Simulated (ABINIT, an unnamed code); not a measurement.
## MgH2O2 (C2): G0W0 on several meshes in ABINIT

Wanted: mesh dependence and cost of G0W0 for MgH2O2 (C2).

Program: ABINIT 10.8.3. Level of theory: LDA and many-body steps on it, plane waves. Results are calculated unless marked as measured.

## 1. Set-up

It takes space group C2 (No. 5, monoclinic). Conventional cell: a = 5.515 Å, b = 3.170 Å, c = 4.890 Å, α = 90.00°, β = 94.95°, γ = 90.00°. Nearest to Mg lie 6 O at 2.10 to 2.13 Å. H has 1 O at 0.97 Å nearest. O has 1 H at 0.97 Å and 3 Mg at 2.10 to 2.13 Å nearest. Farther neighbours and most contacts between anions are not listed.

The cell and positions are those that the Materials Project relaxed with its own functionals (PBE, PBE+U or r2SCAN), kept fixed.

## 2. Empty states on the mesh, 4×4×2 mesh, 147 bands

This step: ABINIT 10.8.3; DFT, LDA, plane waves, norm-conserving pseudopotentials.

The sums over transitions need many empty states on a uniform mesh; this step solves for them.

run.abi reads:

```
acell 3*1.0 Angstrom
rprim 
  2.757685000000 -1.585117000000 0.000000000000
  2.757685000000 1.585117000000 0.000000000000
  -0.421957000000 0.000000000000 4.872083000000
ntypat 3
znucl 12 1 8
natom 5
typat 1 2 2 3 3
xred 
  0.969525000000 0.030475000000 -0.000000000000
  0.192992000000 0.412424000000 0.592471000000
  0.587576000000 0.807008000000 0.407529000000
  0.283862000000 0.341340000000 0.784642000000
  0.658660000000 0.716138000000 0.215358000000
pp_dirpath "pseudos"
pseudos "Mg.upf, H.upf, O.upf"
ecut 38
ngkpt 4 4 2
nshiftk 1
shiftk 0 0 0
kptopt 1
chksymbreak 0
irdden 1
istwfk *1
nband 147
prtvol 0
optdriver 6
gwr_task "HDIAGO"
paral_kgb 0
occopt 1
indata_prefix "in"
outdata_prefix "out"
tmpdata_prefix "tmp"
```

Launch:

```
$ OMP_NUM_THREADS=1 mpirun -n 4 abinit run.abi > log
```

Numbers of over 12 decimals in the logs are rounded to 6 here.

What it wrote:

```text
.Version 10.8.3 of ABINIT. v10.8.2 released Aug 2026.

 Symmetries : space group C2 (#  5); Bravais mC (1-face-center monocl.)
[... echo of the input left out ...]
== DATASET  1 ==================================================================
-   mpi_nproc: 4, omp_nthreads: 1 (-1 if OMP is not activated)

--- !DatasetInfo
iteration_state: {dtset: 1, }
dimensions: {natom: 5, nkpt: 14, mband: 147, nsppol: 1, nspinor: 1, nspden: 1, mpw: 3246, }
cutoff_energies: {ecut:  38.0, pawecutdg:  -1.0, }
[...]
Direct band gap semiconductor
 Fundamental gap:     3.968 (eV)
   VBM:     0.279 (eV) at k: [ 0.0000E+00,  0.0000E+00,  0.0000E+00]
   CBM:     4.247 (eV) at k: [ 0.0000E+00,  0.0000E+00,  0.0000E+00]
 Direct gap:         3.968 (eV) at k: [ 0.0000E+00,  0.0000E+00,  0.0000E+00]

== END DATASET(S) ==============================================================
================================================================================

 -outvars: echo values of variables after computation  --------
           etotal      0.0000000000E+00
            nband         147
             nkpt          14
          spgroup           5
 [... the other variables as echoed above ...]

 Calculation completed.
```

Run time: 82 s. Hardware: 4 MPI ranks of Arm Neoverse V2, shared host; peak memory 2.5 GiB.

This step gave:

* gap: 3.968 eV
* k of the valence top: 0, 0, 0
* k of the conduction bottom: 0, 0, 0
* least direct gap: 3.968 eV
* k points computed: 14
* lowest point of the top converged band, above the valence top: 112.6773 eV

On this mesh the gap is 3.968 eV.

The density comes from a self-consistent run that is not shown.

## 3. Screening, 4×4×2 mesh, 63 bands, screening to 141.5 eV

The RPA dielectric matrix is built and inverted for each q.

This step: RPA screening on LDA, plane waves, norm-conserving pseudopotentials.

run.abi: that of step 2 with these lines changed.

```diff
@@ -23,10 +23,11 @@
 chksymbreak 0
-irdden 1
 istwfk *1
-nband 147
-prtvol 0
-optdriver 6
-gwr_task "HDIAGO"
-paral_kgb 0
 occopt 1
+irdwfk 1
+optdriver 3
+nband 63
+ecuteps 5.2
+inclvkb 2
+awtr 1
+symchi 1
 indata_prefix "in"
```

What it wrote:

```text
.Version 10.8.3 of ABINIT. v10.8.2 released Aug 2026.

 Symmetries : space group C2 (#  5); Bravais mC (1-face-center monocl.)
[... echo of the input left out ...]
== DATASET  1 ==================================================================
-   mpi_nproc: 4, omp_nthreads: 1 (-1 if OMP is not activated)

--- !DatasetInfo
iteration_state: {dtset: 1, }
dimensions: {natom: 5, nkpt: 14, mband: 63, nsppol: 1, nspinor: 1, nspden: 1, mpw: 3246, }
cutoff_energies: {ecut:  38.0, pawecutdg:  -1.0, }
electrons: {nelect:   2.40000000E+01, charge:   0.00000000E+00, occopt:   1.00000000E+00, tsmear:   1.00000000E-02, }

 SCREENING: Calculation of the susceptibility and dielectric matrices

 Based on a program developped by R.W. Godby, V. Olevano, G. Onida, and L. Reining.
 Incorporated in ABINIT by V. Olevano, G.-M. Rignanese, and M. Torrent.
.Using double precision arithmetic ; gwpc =  8

[... cell and pseudopotentials left out ...]
--------------------------------------------------------------------------------

 ==== K-mesh for the wavefunctions ====
 Number of points in the irreducible wedge :    14
[... list of points left out ...]
 Together with  2 symmetry operations and time-reversal symmetry
 yields    32 points in the full Brillouin Zone.

 ==== Q-mesh for the screening function ====
 Number of points in the irreducible wedge :    14
[... list of points left out ...]
 Together with  2 symmetry operations and time-reversal symmetry
 yields    32 points in the full Brillouin Zone.

 setmesh: FFT mesh size selected  =    24x   24x   36
          total number of points  =        20736

 vcoul_init : cutoff-mode = AUXILIARY_FUNCTION
 q-points for optical limit:   1
     1)      0.000010    0.000020    0.000030

- screening: taking advantage of time-reversal symmetry
- Maximum band index for partially occupied states nbvw = 12
- Remaining bands to be divided among processors   nbcw = 51
- Number of bands treated by each node ~12

 Number of electrons calculated from density =   24.0000; Expected =   24.0000
 average of density, n =  0.083496
 r_s =    1.4193
 omega_plasma =   27.8732 [eV]

 calculating chi0 at frequencies [eV] :
  1    0.000000E+00    0.000000E+00
  2    0.000000E+00    2.787325E+01

--------------------------------------------------------------------------------
  q-point number  1        q = ( 0.000000, 0.000000, 0.000000) [r.l.u.]
--------------------------------------------------------------------------------
[... chi0 elements left out ...]
 For q-point:  0.000010 0.000020 0.000030
  dielectric constant =   2.5999
  dielectric constant without local fields =   2.8189

  Average fulfillment of the sum rule on Im[epsilon] for q-point    1 :     48.24  [%]
[... wings left out ...]
  q-point number  2        q = ( 0.250000, 0.000000, 0.000000) [r.l.u.]
--------------------------------------------------------------------------------
[... chi0 elements left out ...]
  Average fulfillment of the sum rule on Im[epsilon] for q-point    2 :     57.49  [%]

 [... 12 further q-points ...]
```

It took 19 s on 4 MPI ranks; peak memory 0.85 GiB; 74 s of CPU time.

Numbers from this step:

| Item | Value |
| --- | --- |
| ε∞ with local fields, on this mesh, along the program's q direction | 2.600 |
| the same without local fields | 2.819 |
| plasma frequency | 27.87 eV |
| plane waves in the screening matrix | 157 |

Local fields lower ε∞ by 8 %. On a Γ-centred mesh this coarse the value itself is usually too large, while a short band sum pulls it down.

## 4. 4×4×2

The self-energy is evaluated for the states that the input lists, and the levels follow from it, in one-shot runs by the linearised quasiparticle equation.

This step: G0W0 on LDA, plane waves, norm-conserving pseudopotentials.

run.abi: that of step 3 with these lines changed.

```diff
@@ -26,8 +26,15 @@
 irdwfk 1
-optdriver 3
+optdriver 4
 nband 63
+gwcalctyp 0
+ecutsigx 38
+symsigma 1
+nkptgw 1
+kptgw 
+  0.0000000000 0.0000000000 0.0000000000
+bdgw 
+  11 14
 ecuteps 5.2
-inclvkb 2
-awtr 1
-symchi 1
+irdscr 1
+ppmodel 1
 indata_prefix "in"
```

What it wrote:

```text
.Version 10.8.3 of ABINIT. v10.8.2 released Aug 2026.

 Symmetries : space group C2 (#  5); Bravais mC (1-face-center monocl.)
[... echo of the input left out ...]
== DATASET  1 ==================================================================
-   mpi_nproc: 4, omp_nthreads: 1 (-1 if OMP is not activated)

--- !DatasetInfo
iteration_state: {dtset: 1, }
dimensions: {natom: 5, nkpt: 14, mband: 63, nsppol: 1, nspinor: 1, nspden: 1, mpw: 3246, }
cutoff_energies: {ecut:  38.0, pawecutdg:  -1.0, }
electrons: {nelect:   2.40000000E+01, charge:   0.00000000E+00, occopt:   1.00000000E+00, tsmear:   1.00000000E-02, }

 SIGMA: Calculation of the GW corrections

 Based on a program developped by R.W. Godby, V. Olevano, G. Onida, and L. Reining.
 Incorporated in ABINIT by V. Olevano, G.-M. Rignanese, and M. Torrent.
.Using double precision arithmetic ; gwpc =  8

[... cell and pseudopotentials left out ...]
--------------------------------------------------------------------------------

 ==== K-mesh for the wavefunctions ====
 Number of points in the irreducible wedge :    14
[... list of points left out ...]
 Together with  2 symmetry operations and time-reversal symmetry
 yields    32 points in the full Brillouin Zone.

 ==== Q-mesh for screening function ====
 Number of points in the irreducible wedge :    14
[... list of points left out ...]
 Together with  2 symmetry operations and time-reversal symmetry
 yields    32 points in the full Brillouin Zone.

 vcoul_init : cutoff-mode = AUXILIARY_FUNCTION
 q-points for optical limit:   1
     1)      0.000010    0.000020    0.000030
 setmesh: FFT mesh size selected  =    36x   36x   54
          total number of points  =        69984

 Number of electrons calculated from density =   24.0000; Expected =   24.0000
 average of density, n =  0.083496
 r_s =    1.4193
 omega_plasma =   27.8732 [eV]

 === KS Band Gaps ===
  >>>> For spin  1
   Minimum direct gap =   3.9678 [eV], located at k-point      :   0.0000  0.0000  0.0000
   Fundamental gap    =   3.9678 [eV], Top of valence bands at :   0.0000  0.0000  0.0000
                                       Bottom of conduction at :   0.0000  0.0000  0.0000
 SIGMA fundamental parameters:
 PLASMON POLE MODEL  1
 number of plane-waves for SigmaX                 3215
 number of plane-waves for SigmaC and W            157
 number of plane-waves for wavefunctions          3215
 number of bands                                    63
 number of independent spin polarizations            1
 number of spinorial components                      1
 number of k-points in IBZ                          14
 number of q-points in IBZ                          14
 number of symmetry operations                       2
 number of k-points in BZ                           32
 number of q-points in BZ                           32
 number of frequencies for dSigma/dE                 9
 frequency step for dSigma/dE [eV]                0.25
 number of omega for Sigma on real axis              0
 max omega for Sigma on real axis  [eV]           0.00
 zcut for avoiding poles [eV]                     0.10

 EPSILON^-1 parameters (SCR file):
 dimension of the eps^-1 matrix on file            157
 dimension of the eps^-1 matrix used               157
 number of plane-waves for wavefunctions          3215
 number of bands                                    63
 number of q-points in IBZ                          14
 number of frequencies                               2
 number of real frequencies                          1
 number of imag frequencies                          1

 matrix elements of self-energy operator (all in [eV])

 Perturbative Calculation

--- !SelfEnergy_ee
iteration_state: {dtset: 1, }
kpoint     : [   0.000,    0.000,    0.000, ]
spin       : 1
KS_gap     :    3.968
QP_gap     :    6.881
Delta_QP_KS:    2.913
data: !SigmaeeData |
     Band     E0 <VxcDFT>   SigX SigC(E0)      Z dSigC/dE  Sig(E)    E-E0       E
       11   0.244 -19.618 -25.623   4.344   0.805  -0.242 -20.955  -1.337  -1.092
       12   0.279 -19.664 -25.588   4.301   0.805  -0.243 -20.970  -1.306  -1.027
       13   4.247 -11.595  -6.750  -2.981   0.862  -0.160  -9.988   1.607   5.854
       14   8.714  -9.711  -4.378  -3.333   0.871  -0.148  -7.969   1.742  10.456

== END DATASET(S) ==============================================================
================================================================================

 -outvars: echo values of variables after computation  --------
           etotal      0.0000000000E+00
            nband          63
             nkpt          14
          spgroup           5
 [... the other variables as echoed above ...]

 Calculation completed.
```

The job ended after 3.1 s (4 MPI ranks; peak memory 0.58 GiB).

This step gave:

```yaml
g0w0_gap_on_the_points_computed: 6.881 eV
starting_gap_on_the_mesh: 3.968 eV
k_of_the_valence_top: 0, 0, 0
k_of_the_conduction_bottom: 0, 0, 0
z_at_the_valence_top: 0.805
z_at_the_conduction_bottom: 0.862
least_direct_g0w0_gap_on_the_computed_points: 6.881 eV
```

The gap on the mesh goes from 3.97 eV to 6.88 eV, a correction of +2.91 eV.

## 5. Empty states on the mesh, 6×6×4 mesh, 69 bands

This step: DFT, LDA, plane waves, norm-conserving pseudopotentials.

run.abi: that of step 4 with these lines changed.

```diff
@@ -18,3 +18,3 @@
 ecut 38
-ngkpt 4 4 2
+ngkpt 6 6 4
 nshiftk 1
@@ -23,18 +23,10 @@
 chksymbreak 0
+iscf -2
+irdden 1
 istwfk *1
-occopt 1
-irdwfk 1
-optdriver 4
-nband 63
-gwcalctyp 0
-ecutsigx 38
-symsigma 1
-nkptgw 1
-kptgw 
-  0.0000000000 0.0000000000 0.0000000000
-bdgw 
-  11 14
-ecuteps 5.2
-irdscr 1
-ppmodel 1
+nband 69
+nbdbuf 6
+tolwfr 1e-09
+nstep 60
+prtvol 0
 indata_prefix "in"
```

What it wrote:

```text
.Version 10.8.3 of ABINIT. v10.8.2 released Aug 2026.

 Symmetries : space group C2 (#  5); Bravais mC (1-face-center monocl.)
[... echo of the input left out ...]
== DATASET  1 ==================================================================
-   mpi_nproc: 4, omp_nthreads: 1 (-1 if OMP is not activated)

--- !DatasetInfo
iteration_state: {dtset: 1, }
dimensions: {natom: 5, nkpt: 47, mband: 69, nsppol: 1, nspinor: 1, nspden: 1, mpw: 3246, }
cutoff_energies: {ecut:  38.0, pawecutdg:  -1.0, }
[...]
1.91012    1.92670    1.93390    1.96159    2.02435    2.06443    2.10707    2.15001
   2.17217    2.19878    2.21235    2.25324    2.26527    2.29089    2.29773    2.32822
   2.33040    2.34459    2.36785    2.42488    2.49433
 prteigrs : prtvol=0 or 1, do not print more k-points.

== END DATASET(S) ==============================================================
================================================================================

 -outvars: echo values of variables after computation  --------
            nband          69
             nkpt          47
          spgroup           5
 [... the other variables as echoed above ...]

 Calculation completed.
```

The job ended after 44 s (4 MPI ranks; peak memory 0.42 GiB; 2.9 min of CPU time).

This step gave:

```yaml
gap: 3.968 eV
k_of_the_valence_top: 0, 0, 0
k_of_the_conduction_bottom: 0, 0, 0
least_direct_gap: 3.968 eV
k_points_computed: 47
lowest_point_of_the_top_converged_band_above_the_valence_top: 58.7565 eV
```

On this mesh the gap is 3.968 eV.

(Part 1 of 2 ends here.)

[Paths, hosts, dates, memory and timing lines, banners, echoed tables and standing remarks are left out of the program output.]

[Logs are printed without paths, hosts, clocks, repeated set-up lines and the standing remarks that a program may print on its own settings, such as how far it seeks lower states.]

[Runs of the session that timed out or met a known fault of the program may be left out.]

[Hosts, paths, dates, database ids (printed as entryN), source tags and the programs' standing remarks are cut or masked in the printed files.]

[G0W0 gaps are taken among the corrected bands and points alone; a level outside them can change the order at an edge.]

[Where the unnamed code stands beside ABINIT at settings called matched, ABINIT's density can come from a denser mesh and the files from another edition; pairs whose starting gaps differed by over 0.03 eV were left out, so agreement reads better than it is.]
